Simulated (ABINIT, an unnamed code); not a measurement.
# Converging GW for BaSnF6 (R-3) in ABINIT

Wanted: a converged G0W0 gap of BaSnF6 (R-3), or an estimate of the limit.

Main program and level: ABINIT 10.8.3; PBEsol and many-body steps on it, plane waves.

## Step 1: The structure

Symmetry: R-3, No. 148, trigonal system. Conventional cell: a = 7.403 Å, b = 7.403 Å, c = 7.406 Å, α = 90.00°, β = 90.00°, γ = 120.00°. Nearest to Ba lie 12 F at 2.80 to 2.93 Å. Sn has 6 F at 1.98 Å nearest. Nearest to F lie 1 Sn at 1.98 Å and 2 Ba at 2.80 to 2.93 Å. Farther neighbours and most contacts between anions are not listed.

The cell and positions are those that the Materials Project relaxed with its own functionals (PBE, PBE+U or r2SCAN), kept fixed. Spin-orbit coupling is left out unless a step names it.

## Step 2: Empty states on the mesh, 2×2×2 mesh, 245 bands

This step: ABINIT 10.8.3; DFT, PBEsol, plane waves, norm-conserving pseudopotentials.

The sums over transitions need many empty states on a uniform mesh; this step solves for them.

File run.abi:

```
acell 3*1.0 Angstrom
rprim 
  3.701286472037 2.136938740979 2.468737320700
  -3.701286472037 2.136938740979 2.468737320700
  0.000000000000 -4.273877481957 2.468737320700
ntypat 3
znucl 56 50 9
natom 8
typat 1 2 3 3 3 3 3 3
xred 
  0.000000000000 0.000000000000 0.000000000000
  0.500000000000 0.500000000000 0.500000000000
  0.270237980000 0.163880790000 0.569378450000
  0.569378450000 0.270237980000 0.163880790000
  0.836119210000 0.430621550000 0.729762020000
  0.430621550000 0.729762020000 0.836119210000
  0.729762020000 0.836119210000 0.430621550000
  0.163880790000 0.569378450000 0.270237980000
pp_dirpath "pseudos"
pseudos "Ba.upf, Sn.upf, F.upf"
ecut 36
ngkpt 2 2 2
nshiftk 1
shiftk 0 0 0
kptopt 1
chksymbreak 0
iscf -2
irdden 1
istwfk *1
nband 245
nbdbuf 22
tolwfr 1e-09
nstep 60
prtvol 0
indata_prefix "in"
outdata_prefix "out"
tmpdata_prefix "tmp"
```

Started as:

```console
$ OMP_NUM_THREADS=1 mpirun -n 4 abinit run.abi > log
```

Numbers of over 12 decimals in the logs are rounded to 6 here.

Log:

```text
.Version 10.8.3 of ABINIT. v10.8.2 released Aug 2026.

 Symmetries : space group R-3 (#148); Bravais hR (rhombohedral)
[... echo of the input left out ...]
== DATASET  1 ==================================================================
-   mpi_nproc: 4, omp_nthreads: 1 (-1 if OMP is not activated)

--- !DatasetInfo
iteration_state: {dtset: 1, }
dimensions: {natom: 8, nkpt: 4, mband: 245, nsppol: 1, nspinor: 1, nspden: 1, mpw: 8173, }
cutoff_energies: {ecut:  36.0, pawecutdg:  -1.0, }
[...]
2.85583    2.87703    2.87703    2.88518    2.88937    2.88937    2.94540    2.95445
   2.95445    2.95808    2.95808    2.97976    2.99507    3.01412    3.01414    3.04491
   3.06868    3.07085    3.08828    3.10692    3.11240
 prteigrs : prtvol=0 or 1, do not print more k-points.

== END DATASET(S) ==============================================================
================================================================================

 -outvars: echo values of variables after computation  --------
            nband         245
             nkpt           4
          spgroup         148
 [... the other variables as echoed above ...]

 Calculation completed.
```

It took 86 s on 4 MPI ranks of Arm Neoverse V2, shared host; peak memory 0.53 GiB.

This step gave:

| Item | Value |
| --- | --- |
| gap | 5.296 eV |
| k of the valence top | 0.5, 0, 0 |
| k of the conduction bottom | 0, 0, 0 |
| least direct gap | 5.308 eV |
| k points computed | 4 |
| lowest point of the top converged band, above the valence top | 76.5113 eV |

On this mesh the gap is 5.296 eV.

The density comes from a self-consistent run that is not shown.

## Step 3: Screening, 2×2×2 mesh, 56 bands, screening to 62.6 eV

The RPA dielectric matrix is built and inverted for each q.

This step: RPA screening on PBEsol, plane waves, norm-conserving pseudopotentials.

Edit run.abi of step 2 so:

```diff
@@ -26,10 +26,11 @@
 chksymbreak 0
-iscf -2
-irdden 1
 istwfk *1
-nband 245
-nbdbuf 22
-tolwfr 1e-09
-nstep 60
-prtvol 0
+occopt 1
+irdwfk 1
+optdriver 3
+nband 56
+ecuteps 2.3
+inclvkb 2
+awtr 1
+symchi 1
 indata_prefix "in"
```

Log:

```text
.Version 10.8.3 of ABINIT. v10.8.2 released Aug 2026.

 Symmetries : space group R-3 (#148); Bravais hR (rhombohedral)
[... echo of the input left out ...]
== DATASET  1 ==================================================================
-   mpi_nproc: 4, omp_nthreads: 1 (-1 if OMP is not activated)

--- !DatasetInfo
iteration_state: {dtset: 1, }
dimensions: {natom: 8, nkpt: 4, mband: 56, nsppol: 1, nspinor: 1, nspden: 1, mpw: 8173, }
cutoff_energies: {ecut:  36.0, pawecutdg:  -1.0, }
electrons: {nelect:   6.60000000E+01, charge:   0.00000000E+00, occopt:   1.00000000E+00, tsmear:   1.00000000E-02, }

 SCREENING: Calculation of the susceptibility and dielectric matrices

 Based on a program developped by R.W. Godby, V. Olevano, G. Onida, and L. Reining.
 Incorporated in ABINIT by V. Olevano, G.-M. Rignanese, and M. Torrent.
.Using double precision arithmetic ; gwpc =  8

[... cell and pseudopotentials left out ...]
--------------------------------------------------------------------------------

 ==== K-mesh for the wavefunctions ====
 Number of points in the irreducible wedge :     4
[... list of points left out ...]
 Together with  6 symmetry operations and time-reversal symmetry
 yields     8 points in the full Brillouin Zone.

 ==== Q-mesh for the screening function ====
 Number of points in the irreducible wedge :     4
[... list of points left out ...]
 Together with  6 symmetry operations and time-reversal symmetry
 yields     8 points in the full Brillouin Zone.

 setmesh: FFT mesh size selected  =    32x   32x   32
          total number of points  =        32768

 vcoul_init : cutoff-mode = AUXILIARY_FUNCTION
 q-points for optical limit:   1
     1)      0.000010    0.000020    0.000030

- screening: taking advantage of time-reversal symmetry
- Maximum band index for partially occupied states nbvw = 33
- Remaining bands to be divided among processors   nbcw = 23
- Number of bands treated by each node ~5

 Number of electrons calculated from density =   66.0000; Expected =   66.0000
 average of density, n =  0.083479
 r_s =    1.4194
 omega_plasma =   27.8704 [eV]

 calculating chi0 at frequencies [eV] :
  1    0.000000E+00    0.000000E+00
  2    0.000000E+00    2.787044E+01

--------------------------------------------------------------------------------
  q-point number  1        q = ( 0.000000, 0.000000, 0.000000) [r.l.u.]
--------------------------------------------------------------------------------
[... chi0 elements left out ...]
 For q-point:  0.000010 0.000020 0.000030
  dielectric constant =   2.2927
  dielectric constant without local fields =   2.4555

  Average fulfillment of the sum rule on Im[epsilon] for q-point    1 :     17.56  [%]
[... wings left out ...]
  q-point number  2        q = ( 0.500000, 0.000000, 0.000000) [r.l.u.]
--------------------------------------------------------------------------------
[... chi0 elements left out ...]
  Average fulfillment of the sum rule on Im[epsilon] for q-point    2 :     24.20  [%]

 [... 2 further q-points ...]
```

Run time: 10 s. Hardware: 4 MPI ranks; peak memory 0.92 GiB.

Numbers from this step:

```
ε∞ with local fields, on this mesh, along the program's q direction : 2.293
the same without local fields                                       : 2.455
plasma frequency                                                    : 27.87 eV
plane waves in the screening matrix                                 : 135
```

Local fields lower ε∞ by 7 %. On a Γ-centred mesh this coarse the value itself is usually too large, while a short band sum pulls it down.

## Step 4: 56 bands, 62.6 eV

The self-energy is evaluated for the states that the input lists, and the levels follow from it, in one-shot runs by the linearised quasiparticle equation.

This step: G0W0 on PBEsol, plane waves, norm-conserving pseudopotentials.

Edit run.abi of step 3 so:

```diff
@@ -29,8 +29,17 @@
 irdwfk 1
-optdriver 3
+optdriver 4
 nband 56
+gwcalctyp 0
+ecutsigx 36
+symsigma 1
+nkptgw 2
+kptgw 
+  0.5000000000 0.0000000000 0.0000000000
+  0.0000000000 0.0000000000 0.0000000000
+bdgw 
+  32 35
+  31 36
 ecuteps 2.3
-inclvkb 2
-awtr 1
-symchi 1
+irdscr 1
+ppmodel 1
 indata_prefix "in"
```

Log:

```text
.Version 10.8.3 of ABINIT. v10.8.2 released Aug 2026.

 Symmetries : space group R-3 (#148); Bravais hR (rhombohedral)
[... echo of the input left out ...]
== DATASET  1 ==================================================================
-   mpi_nproc: 4, omp_nthreads: 1 (-1 if OMP is not activated)

--- !DatasetInfo
iteration_state: {dtset: 1, }
dimensions: {natom: 8, nkpt: 4, mband: 56, nsppol: 1, nspinor: 1, nspden: 1, mpw: 8173, }
cutoff_energies: {ecut:  36.0, pawecutdg:  -1.0, }
electrons: {nelect:   6.60000000E+01, charge:   0.00000000E+00, occopt:   1.00000000E+00, tsmear:   1.00000000E-02, }

 SIGMA: Calculation of the GW corrections

 Based on a program developped by R.W. Godby, V. Olevano, G. Onida, and L. Reining.
 Incorporated in ABINIT by V. Olevano, G.-M. Rignanese, and M. Torrent.
.Using double precision arithmetic ; gwpc =  8

[... cell and pseudopotentials left out ...]
--------------------------------------------------------------------------------

 ==== K-mesh for the wavefunctions ====
 Number of points in the irreducible wedge :     4
[... list of points left out ...]
 Together with  6 symmetry operations and time-reversal symmetry
 yields     8 points in the full Brillouin Zone.

 ==== Q-mesh for screening function ====
 Number of points in the irreducible wedge :     4
[... list of points left out ...]
 Together with  6 symmetry operations and time-reversal symmetry
 yields     8 points in the full Brillouin Zone.

 vcoul_init : cutoff-mode = AUXILIARY_FUNCTION
 q-points for optical limit:   1
     1)      0.000010    0.000020    0.000030
 setmesh: FFT mesh size selected  =    50x   50x   50
          total number of points  =       125000

 Number of electrons calculated from density =   66.0000; Expected =   66.0000
 average of density, n =  0.083479
 r_s =    1.4194
 omega_plasma =   27.8704 [eV]

 === KS Band Gaps ===
  >>>> For spin  1
   Minimum direct gap =   5.3077 [eV], located at k-point      :   0.0000  0.0000  0.0000
   Fundamental gap    =   5.2959 [eV], Top of valence bands at :   0.5000  0.0000  0.0000
                                       Bottom of conduction at :   0.0000  0.0000  0.0000
 SIGMA fundamental parameters:
 PLASMON POLE MODEL  1
 number of plane-waves for SigmaX                 8173
 number of plane-waves for SigmaC and W            135
 number of plane-waves for wavefunctions          8173
 number of bands                                    56
 number of independent spin polarizations            1
 number of spinorial components                      1
 number of k-points in IBZ                           4
 number of q-points in IBZ                           4
 number of symmetry operations                       6
 number of k-points in BZ                            8
 number of q-points in BZ                            8
 number of frequencies for dSigma/dE                 9
 frequency step for dSigma/dE [eV]                0.25
 number of omega for Sigma on real axis              0
 max omega for Sigma on real axis  [eV]           0.00
 zcut for avoiding poles [eV]                     0.10

 EPSILON^-1 parameters (SCR file):
 dimension of the eps^-1 matrix on file            135
 dimension of the eps^-1 matrix used               135
 number of plane-waves for wavefunctions          8173
 number of bands                                    56
 number of q-points in IBZ                           4
 number of frequencies                               2
 number of real frequencies                          1
 number of imag frequencies                          1

 matrix elements of self-energy operator (all in [eV])

 Perturbative Calculation

--- !SelfEnergy_ee
iteration_state: {dtset: 1, }
kpoint     : [   0.500,    0.000,    0.000, ]
spin       : 1
KS_gap     :    6.419
QP_gap     :   11.218
Delta_QP_KS:    4.799
data: !SigmaeeData |
     Band     E0 <VxcDFT>   SigX SigC(E0)      Z dSigC/dE  Sig(E)    E-E0       E
       32   0.187 -22.587 -30.231   5.116   0.795  -0.257 -24.598  -2.011  -1.824
       33   0.323 -22.681 -30.379   5.135   0.796  -0.256 -24.722  -2.040  -1.717
       34   6.742 -18.621 -13.830  -1.579   0.859  -0.164 -15.862   2.759   9.501
       35   9.169 -11.620  -6.766  -2.055   0.885  -0.130  -9.143   2.476  11.645

--- !SelfEnergy_ee
iteration_state: {dtset: 1, }
kpoint     : [   0.000,    0.000,    0.000, ]
spin       : 1
KS_gap     :    5.308
QP_gap     :    9.788
Delta_QP_KS:    4.481
data: !SigmaeeData |
     Band     E0 <VxcDFT>   SigX SigC(E0)      Z dSigC/dE  Sig(E)    E-E0       E
       31   0.242 -22.696 -30.261   5.078   0.796  -0.256 -24.677  -1.981  -1.740
       32   0.242 -22.696 -30.261   5.078   0.796  -0.256 -24.677  -1.981  -1.740
       33   0.312 -22.543 -30.322   5.165   0.795  -0.257 -24.622  -2.079  -1.768
       34   5.619 -15.649 -11.132  -1.762   0.872  -0.147 -13.248   2.402   8.021
       35  10.112 -12.037  -6.792  -2.001   0.881  -0.134  -9.177   2.860  12.972
       36  10.112 -12.037  -6.792  -2.001   0.881  -0.134  -9.177   2.860  12.972

== END DATASET(S) ==============================================================
================================================================================

 -outvars: echo values of variables after computation  --------
           etotal      0.0000000000E+00
            nband          56
             nkpt           4
          spgroup         148
 [... the other variables as echoed above ...]

 Calculation completed.
```

Run time: 4.6 s. Hardware: 4 MPI ranks; peak memory 0.69 GiB; 18 s of CPU time.

Numbers from this step:

```
G0W0 gap on the points computed              : 9.738 eV
starting gap on the mesh                     : 5.296 eV
k of the valence top                         : 0.5, 0, 0
k of the conduction bottom                   : 0, 0, 0
Z at the valence top                         : 0.796
Z at the conduction bottom                   : 0.872
least direct G0W0 gap on the computed points : 9.761 eV
```

The gap on the mesh goes from 5.30 eV to 9.74 eV, a correction of +4.44 eV.

## Step 5: Screening, 2×2×2 mesh, 110 bands, screening to 114.3 eV

This step: RPA screening on PBEsol, plane waves, norm-conserving pseudopotentials.

Edit run.abi of step 4 so:

```diff
@@ -29,17 +29,8 @@
 irdwfk 1
-optdriver 4
-nband 56
-gwcalctyp 0
-ecutsigx 36
-symsigma 1
-nkptgw 2
-kptgw 
-  0.5000000000 0.0000000000 0.0000000000
-  0.0000000000 0.0000000000 0.0000000000
-bdgw 
-  32 35
-  31 36
-ecuteps 2.3
-irdscr 1
-ppmodel 1
+optdriver 3
+nband 110
+ecuteps 4.2
+inclvkb 2
+awtr 1
+symchi 1
 indata_prefix "in"
```

Log:

```text
.Version 10.8.3 of ABINIT. v10.8.2 released Aug 2026.

 Symmetries : space group R-3 (#148); Bravais hR (rhombohedral)
[... echo of the input left out ...]
== DATASET  1 ==================================================================
-   mpi_nproc: 4, omp_nthreads: 1 (-1 if OMP is not activated)

--- !DatasetInfo
iteration_state: {dtset: 1, }
dimensions: {natom: 8, nkpt: 4, mband: 110, nsppol: 1, nspinor: 1, nspden: 1, mpw: 8173, }
cutoff_energies: {ecut:  36.0, pawecutdg:  -1.0, }
electrons: {nelect:   6.60000000E+01, charge:   0.00000000E+00, occopt:   1.00000000E+00, tsmear:   1.00000000E-02, }

 SCREENING: Calculation of the susceptibility and dielectric matrices

 Based on a program developped by R.W. Godby, V. Olevano, G. Onida, and L. Reining.
 Incorporated in ABINIT by V. Olevano, G.-M. Rignanese, and M. Torrent.
.Using double precision arithmetic ; gwpc =  8

[... cell and pseudopotentials left out ...]
--------------------------------------------------------------------------------

 ==== K-mesh for the wavefunctions ====
 Number of points in the irreducible wedge :     4
[... list of points left out ...]
 Together with  6 symmetry operations and time-reversal symmetry
 yields     8 points in the full Brillouin Zone.

 ==== Q-mesh for the screening function ====
 Number of points in the irreducible wedge :     4
[... list of points left out ...]
 Together with  6 symmetry operations and time-reversal symmetry
 yields     8 points in the full Brillouin Zone.

 setmesh: FFT mesh size selected  =    36x   36x   36
          total number of points  =        46656

 vcoul_init : cutoff-mode = AUXILIARY_FUNCTION
 q-points for optical limit:   1
     1)      0.000010    0.000020    0.000030

- screening: taking advantage of time-reversal symmetry
- Maximum band index for partially occupied states nbvw = 33
- Remaining bands to be divided among processors   nbcw = 77
- Number of bands treated by each node ~19

 Number of electrons calculated from density =   66.0000; Expected =   66.0000
 average of density, n =  0.083479
 r_s =    1.4194
 omega_plasma =   27.8704 [eV]

 calculating chi0 at frequencies [eV] :
  1    0.000000E+00    0.000000E+00
  2    0.000000E+00    2.787044E+01

--------------------------------------------------------------------------------
  q-point number  1        q = ( 0.000000, 0.000000, 0.000000) [r.l.u.]
--------------------------------------------------------------------------------
[... chi0 elements left out ...]
 For q-point:  0.000010 0.000020 0.000030
  dielectric constant =   2.4230
  dielectric constant without local fields =   2.6404

  Average fulfillment of the sum rule on Im[epsilon] for q-point    1 :     40.38  [%]
[... wings left out ...]
  q-point number  2        q = ( 0.500000, 0.000000, 0.000000) [r.l.u.]
--------------------------------------------------------------------------------
[... chi0 elements left out ...]
  Average fulfillment of the sum rule on Im[epsilon] for q-point    2 :     47.62  [%]

 [... 2 further q-points ...]
```

Elapsed: 31 s, on 4 MPI ranks; peak memory 1.3 GiB.

Numbers from this step:

```yaml
eps_infinity_with_local_fields_on_this_mesh_along_the_program_s_q_direction: 2.423
the_same_without_local_fields: 2.640
plasma_frequency: 27.87 eV
plane_waves_in_the_screening_matrix: 335
```

[end of part 1 of 2]

[Paths, hosts, dates, memory and timing lines, banners, echoed tables and standing remarks are left out of the program output.]

[Logs are printed without paths, hosts, clocks, repeated set-up lines and the standing remarks that a program may print on its own settings, such as how far it seeks lower states.]

[Runs of the session that timed out or met a known fault of the program may be left out.]

[Hosts, paths, dates, database ids (printed as entryN), source tags and the programs' standing remarks are cut or masked in the printed files.]

[G0W0 gaps are taken among the corrected bands and points alone; a level outside them can change the order at an edge.]

[Where the unnamed code stands beside ABINIT at settings called matched, ABINIT's density can come from a denser mesh and the files from another edition; pairs whose starting gaps differed by over 0.03 eV were left out, so agreement reads better than it is.]
